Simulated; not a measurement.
# Ni_Si in SiC (P6_3mc): charge-transition levels and formation energies

Charge states of Ni_Si in SiC (P6_3mc), set against the band edges. Model: a cell of 108 host atoms with 1 Si taken out and 1 Ni put in.

Calculated with an electronic-structure code; place-levels on r2SCAN runs: charge-transition levels and formation energies with image-charge correction and potential alignment at the atomic sites; PAW set soft_1.

The experiments to compare with:

“Charge spill-out and work function of few-layer graphene on SiC(0001)” (2018, arxiv:1806.04908) quotes from earlier work for SiC, 6H (bulk crystal, literature): band gap (indirect gap, experimental literature value) 3.03 eV [Literature value cited in passing in the theory part; temperature and measurement method …].

Report form: the programs' logs are mostly left out.

## 1. The starting structure

The cell holds 108 atoms: 53 Si, 54 C and 1 Ni. Its edges and angles: a = 9.236 Å, b = 9.236 Å, c = 15.108 Å, α = 90.0°, β = 90.0°, γ = 120.0°. It derives from SiC (space group P6_3mc). Nearest the centre at fractional (0.667, 0.667, 0.500): Ni101 at 0.00 Å, C71 at 1.89 Å, C107 at 1.89 Å, C59 at 1.89 Å, C104 at 1.89 Å, Si77 at 3.08 Å, Si53 at 3.08 Å, Si5 at 3.08 Å.

The host's dielectric constants go in as inputs: (7.09, 7.09, 7.35) for the electrons alone, (10.43, 10.43, 10.95) with the ions, computed on the host (DFPT, PBEsol, on the r2SCAN cell), and a cell off the functional's own equilibrium shifts the ionic part.

The cell's shortest repeat is 9.2 Å.

## 2. What was run first

Levels follow from differences of total energies between charge states, each relaxed by itself.

Random displacements of about 0.05 Å break the site symmetry at the start, so that the relaxation can reach a distorted minimum if there is one. Forces are taken at one point at (¼, ¼, ¼). The cell holds 1 electron more than the neutral one, with a uniform background that keeps it neutral on the whole. The electron count is odd, so at least one spin is unpaired; this run locks the moment at 1 μB.

The sampling was tested on the host first: at the k-points planned (1x1x1 shifted 0.25 0.25 0.25) its energy lies -0.041 eV an atom from the dense-mesh value, a large miss, so this sampling is coarse for the host.

One state's input; the others differ in charge, spin, start and seed, and in occupations where the table says so.

qm1_M1.relax/input.yaml

```yaml
crystal:
  lattice:
    - [9.23599493, 0.0, 0.0]
    - [-4.61799746, 7.99860624, 0.0]
    - [0.0, 0.0, 15.1078644]
  atoms:
    - { symbol: Si, position: [0.11111111, 0.22222222, 0.8329854] }
    - { symbol: Si, position: [0.22222222, 0.11111111, 0.3329854] }
[... 2 atom lines left out ...]
    - { symbol: Si, position: [0.0, 0.0, 0.49972248] }
[... 17 atom lines left out ...]
    - { symbol: C, position: [0.22222222, 0.44444444, 0.54152848] }
[... 5 atom lines left out ...]
    - { symbol: Si, position: [0.0, 0.66666667, 0.49972248] }
[... 20 atom lines left out ...]
    - { symbol: Si, position: [0.55555556, 0.44444444, 0.3329854] }
    - { symbol: Si, position: [0.55555556, 0.44444444, 0.66650102] }
[... 1 atom line left out ...]
    - { symbol: Si, position: [0.33333333, 0.33333333, 0.49972248] }
[... 5 atom lines left out ...]
    - { symbol: C, position: [0.55555556, 0.44444444, 0.54152848] }
[... 2 atom lines left out ...]
    - { symbol: Si, position: [0.55555556, 0.77777778, 0.3329854] }
    - { symbol: Si, position: [0.55555556, 0.77777778, 0.66650102] }
[... 1 atom line left out ...]
    - { symbol: Si, position: [0.33333333, 0.66666667, 0.49972248] }
[... 5 atom lines left out ...]
    - { symbol: C, position: [0.55555556, 0.77777778, 0.54152848] }
[... 5 atom lines left out ...]
    - { symbol: Si, position: [0.66666667, 0.0, 0.49972248] }
[... 5 atom lines left out ...]
    - { symbol: C, position: [0.88888889, 0.11111111, 0.54152848] }
[... 5 atom lines left out ...]
    - { symbol: Si, position: [0.66666667, 0.33333333, 0.49972248] }
[... 5 atom lines left out ...]
    - { symbol: C, position: [0.88888889, 0.44444444, 0.54152848] }
[... 2 atom lines left out ...]
    - { symbol: Si, position: [0.88888889, 0.77777778, 0.3329854] }
    - { symbol: Si, position: [0.88888889, 0.77777778, 0.66650102] }
[... 1 atom line left out ...]
    - { symbol: Ni, position: [0.66666667, 0.66666667, 0.49972248] }
[... 2 atom lines left out ...]
    - { symbol: C, position: [0.66666667, 0.66666667, 0.37436694] }
[... 2 atom lines left out ...]
    - { symbol: C, position: [0.88888889, 0.77777778, 0.54152848] }
    - { symbol: C, position: [0.77777778, 0.88888889, 0.04152848] }
  host:
    repeats: [3, 3, 1]
    atoms:
      - { symbol: Si, position: [0.33333333, 0.66666667, 0.8329854] }
      - { symbol: Si, position: [0.66666667, 0.33333333, 0.3329854] }
      # ... 10 more atoms of the perfect host
total_charge: -1
basis:
  ecutwfc: 500
  xc_grid: 2
hamiltonian:
  xc: r2scan
  pseudopotentials: { kind: paw, paw: { folder: soft_1 } }
kpoints:
  mp_grid: { grid: [1, 1, 1], shift: [0.25, 0.25, 0.25] }
magnetization:
  spin_polarized: true
  initial_magnetization: 1
  spin_locking: { lock_magnetization: hard }
scf:
  occupations: { method: fixed }
  max_iter: 100
output:
  forces: true
  charged_corrections:
    epsilon: [7.09, 7.09, 7.35]
    static_epsilon: [10.43, 10.43, 10.95]
    defect_position: [0.666667, 0.666667, 0.499722]
relax:
  f_tol: 0.02
  max_steps: 80
  random_displacement: { amplitude: 0.05, seed: 194 }
checkpoint:
  write: "../qm1_M1.relax.run"
  compress: false
  write_wavefunctions: true
  write_every: 100000
```

Command:

```bash
> dft run input.yaml --threads 4 --pin off --max-ram 15073MiB --backend cpu --events-out ev --progress --plain --runs-dir out
```

The relaxed structure is kept and the sampling changed to a 2×2×2 shifted mesh.

The run of this state that the levels use, under r2SCAN:

qm1_M1.point/input.yaml

```yaml
crystal:
  checkpoint: "../qm1_M1.relax.run"
  host: checkpoint
total_charge: -1
basis:
  ecutwfc: 500
  xc_grid: 2
hamiltonian:
  xc: r2scan
  pseudopotentials: { kind: paw, paw: { folder: soft_1 } }
kpoints:
  mp_grid: { grid: [2, 2, 2], shift: [0.5, 0.5, 0.5] }
magnetization:
  spin_polarized: true
  initial_magnetization: 1
  spin_locking: { lock_magnetization: hard }
scf:
  occupations: { method: fermi_dirac, width: 0.01 }
  max_iter: 100
output:
  forces: true
  eigenvalues: true
  charged_corrections:
    epsilon: [7.09, 7.09, 7.35]
    static_epsilon: [10.43, 10.43, 10.95]
    defect_position: [0.666667, 0.666667, 0.499722]
  eigenstates: { localisation: true }
  populations: true
  efg: {}
  band_densities: [{ bands: [v1, v1] }, { bands: [c1, c1] }]
  write_density: true
  write_potential: true
  volumetric_format: npy
checkpoint:
  read: "../qm1_M1.relax.run"
  write: "../qm1_M1.point.run"
  compress: false
  write_wavefunctions: false
  write_every: 100000
```

Relaxations under r2SCAN at one point at (¼, ¼, ¼); times on 4 threads of Intel Xeon 6975P-C (Granite Rapids), shared host:

| charge | moment (μB) | occupations | outcome | steps | largest displacement against the far atoms (Å) | time |
| --- | --- | --- | --- | --- | --- | --- |
| −1 | 1 | fixed | converged | 7 | 0.09 | 7.7 min |
| 0 | 0 | fixed | converged | 7 | 0.12 | 3 min |
| 0 | 2 | fixed | converged | 7 | 0.08 | 5.9 min |
| +1 | 1 | fixed | converged | 7 | 0.06 | 5.7 min |

Single points under r2SCAN at a 2×2×2 shifted mesh; times on 4 threads of Intel Xeon 6975P-C (Granite Rapids), shared host:

| charge | moment (μB) | occupations | outcome | time |
| --- | --- | --- | --- | --- |
| −1 | 1 | fermi-dirac | converged | 8.7 min |
| 0 | 0 | fermi-dirac | converged | 2.9 min |
| 0 | 2 | fermi-dirac | converged | 6.1 min |
| +1 | 1 | fermi-dirac | converged | 7.6 min |

Distances (Å) from Ni101 to the nearest atoms after relaxation with r2SCAN:

| charge | moment (μB) | 1. | 2. | 3. | 4. | 5. | 6. |
| --- | --- | --- | --- | --- | --- | --- | --- |
| −1 | 1 | C 1.96 | C 1.96 | C 1.97 | C 1.98 | Si 3.05 | Si 3.06 |
| 0 | 0 | C 1.91 | C 1.91 | C 1.97 | C 1.97 | Si 2.98 | Si 2.98 |
| 0 | 2 | C 1.94 | C 1.95 | C 1.95 | C 1.95 | Si 3.06 | Si 3.06 |
| +1 | 1 | C 1.92 | C 1.92 | C 1.93 | C 1.93 | Si 3.06 | Si 3.06 |

## 3. Placing the levels, r2SCAN

A charged cell interacts with its images and the background, and its potential has another zero than the host's. place-levels removes the first by a point-charge model, screened by the static dielectric constant since the ions have relaxed around the charge, and the second by comparing potentials at atoms far from the defect.

The host is a run of the defect-free crystal in the same cutoffs, grids and k-points, so that basis and sampling errors cancel in part in the differences. The host is run in a cell of 12 atoms on a matching mesh. Its band edges are searched through the zone by a band path, so the gap is smaller than, or equal to, that on the mesh. Chemical potentials are energies per atom of Si (diamond) and Ni (fcc), run with the same functional and cutoff.

levels.point.yaml

```yaml
host:
  run: host.point.run
states: [qm1_M1.point.run, q0.point.run, q0_M2.point.run, qp1_M1.point.run]
geometry_from:
  qm1_M1.point.run: qm1_M1.relax.run
  q0.point.run: q0.relax.run
  q0_M2.point.run: q0_M2.relax.run
  qp1_M1.point.run: qp1_M1.relax.run
  host.point.run: host.relax.run
chemical_potentials:
  Si:
    energy: -639.06578
    dataset: <sha256 of the dataset>
  Ni:
    energy: -5845.291662
    dataset: "<sha256 of the dataset>"
epsilon: [7.09, 7.09, 7.35]
static_epsilon: [10.43, 10.43, 10.95]
vertical:
  - { from: qm1_M1.point.run, to: qm1_M1.point_neutral.run }
  - { from: qp1_M1.point.run, to: qp1_M1.point_neutral.run }
```

Command:

```bash
> dft place-levels levels.point.yaml -- --threads 4 --pin off --max-ram 15073MiB
```

Run time: 0.55 s. Hardware: 4 threads of Intel Xeon 6975P-C (Granite Rapids), shared host.

Levels between the charges placed, in eV above the valence top:

|  | gap (eV) | (+1/0) | (0/−1) |
| --- | --- | --- | --- |
| r2SCAN | 2.37 | 0.31 | 1.15 |

Corrections by state:

| charge | moment (μB) | image terms and alignment (eV) | band filling (eV) | ε used | over the lowest of its charge, as the program ranks them, band filling apart (eV) |
| --- | --- | --- | --- | --- | --- |
| +1 | 1.0 | 0.162 | - | principal values (10.43, 10.43, 10.95) | 0.000 |
| 0 | 2.0 | 0.000 | - | - | 0.000 |
| −1 | 1.0 | 0.126 | - | principal values (10.43, 10.43, 10.95) | 0.000 |
| 0 | 0.0 | 0.000 | - | - | 0.434 |

The charged structures listed were also run neutral, and place-levels reads from each pair, by the potential or the spins, how wide the charge is by which they differ; that can be the carrier of either run.

| charge | rms radius (Å) | spread where it is widest against the cell (Å) | wide from (Å) | reading |
| --- | --- | --- | --- | --- |
| +1 | 1.6 | 1.07 | 1.39 | narrow |
| −1 | 2.1 | 1.28 | 1.39 | narrow |

The neutral runs of these pairs need not share the spin of the lowest neutral state, and very wide values only mean spread over the cell.

From the program's caveats on the states, each cut to its opening words:

- charge +1 (1 μB): the host's ions (past the first shell or, of a walk that freed a part, those that it held) aren't shown at rest: they stand up to 0.037 Å off their sites, 0.40 [...]
- charge +1 (1 μB), 0 (2 μB), −1 (1 μB): flagged: stability check not made
- charge −1 (1 μB): the host's ions (past the first shell or, of a walk that freed a part, those that it held) aren't shown at rest: they stand up to 0.023 Å off their sites, 0.63 [...]

Chemical potentials of the elements' reference phases, run alike. Formation energies (elemental references), with the Fermi level at the valence top and at the conduction bottom (gap 2.37 eV):

| charge | at valence top (eV) | at conduction bottom (eV) | correction included (eV) |
| --- | --- | --- | --- |
| +1 | 4.11 | 6.48 | 0.16 |
| 0 | 4.42 | 4.42 | 0.00 |
| −1 | 5.56 | 3.19 | 0.13 |

```tsv
Fermi level (eV)	lowest formation energy (eV)
0.00	4.11
0.22	4.32
0.43	4.42
0.65	4.42
0.86	4.42
1.08	4.42
1.29	4.27
1.51	4.05
1.72	3.84
1.94	3.62
2.15	3.41
2.37	3.19
```

## 4. The same at the relaxations' own k-points

The relaxations' own energies give the levels at their sampling, for comparison.

levels.relax_mesh.yaml

```yaml
host:
  run: host.relax.run
states: [qm1_M1.relax.run, q0.relax.run, q0_M2.relax.run, qp1_M1.relax.run]
chemical_potentials:
  Si:
    energy: -639.06578
    dataset: <sha256 of the dataset>
  Ni:
    energy: -5845.291662
    dataset: "<sha256 of the dataset>"
```

Command:

```bash
> dft place-levels levels.relax_mesh.yaml -- --threads 4 --pin off --max-ram 15073MiB
```

Run time: 0.26 s. Hardware: 4 threads.

Levels between neighbouring charges, in eV above the valence top:

|  | gap (eV) | (+1/0) | (0/−1) |
| --- | --- | --- | --- |
| one point at (¼, ¼, ¼) | 2.38 | 0.28 | 1.14 |
| a 2×2×2 shifted mesh | 2.37 | 0.31 | 1.15 |

Going from one point at (¼, ¼, ¼) to a 2×2×2 shifted mesh moves the levels that carry no band-filling term by up to 0.03 eV and formation energies against the elements by up to 0.27 eV.

## 5. Outcome

- gap of the host: 2.37 eV (r2SCAN)
- level (plus 1/0): 0.31 eV above the valence top
- level (0/minus 1): 1.15 eV above the valence top
- lowest of the charges placed, just above the valence top (0.02 eV): +1
- lowest of the charges placed, just below the conduction bottom (0.02 eV): −1
- lowest formation energy at mid-gap of the charges run, elemental references: 4.38 eV

Of the charges placed (−1, 0 and +1), the lowest changes at 0.31 eV (+1/0) and 1.15 eV (0/−1) above the valence top, in a gap of 2.37 eV. Charges above +1 and below −1 were not placed, so these runs say nothing of levels that involve them. States placed: +1 at 1 μB; 0 at 2 μB and 0 μB; −1 at 1 μB. Other spin states or structures, where not listed, weren't placed. Ni is taken at its element; compounds, which aren't counted here, bound the chemical potentials and would shift these formation energies. Going from one point at (¼, ¼, ¼) to a 2×2×2 shifted mesh moves the levels that carry no band-filling term by up to 0.03 eV and formation energies against the elements by up to 0.27 eV. Limits: r2SCAN makes the gap too small and tends to spread out bound carriers; force components of up to 0.80 eV/Å remain in a run at the final settings.

Calculation against experiment:

| quantity | measured | r2SCAN |
| --- | --- | --- |
| band gap (least gap of the host) (eV) | 3.03 | 2.37 (-0.66 eV) |

Measured values from arxiv:1806.04908 (2018).

**Verdict.** The band gap is off by -0.66 eV: a clear miss. Local and semilocal functionals usually give gaps below the measured ones. Zero-point and thermal motion shift the measured gap.

[Logs are printed without paths, hosts, clocks, repeated set-up lines and the standing remarks that a program may print on its own settings, such as how far it seeks lower states.]

[Hosts, paths, dates, database ids (printed as entryN), source tags and the programs' standing remarks are cut or masked in the printed files.]

[Where a table of states has a column of steps, it counts the stored structures, which are thinned; the runs took as many ionic steps or more.]

[A defect's name tells the site on which it was built; relaxed atoms can leave that site.]

[For some hosts the program warned that the k-mesh of the response run may be too coarse for force constants and the static dielectric constant; such warnings are not shown here.]
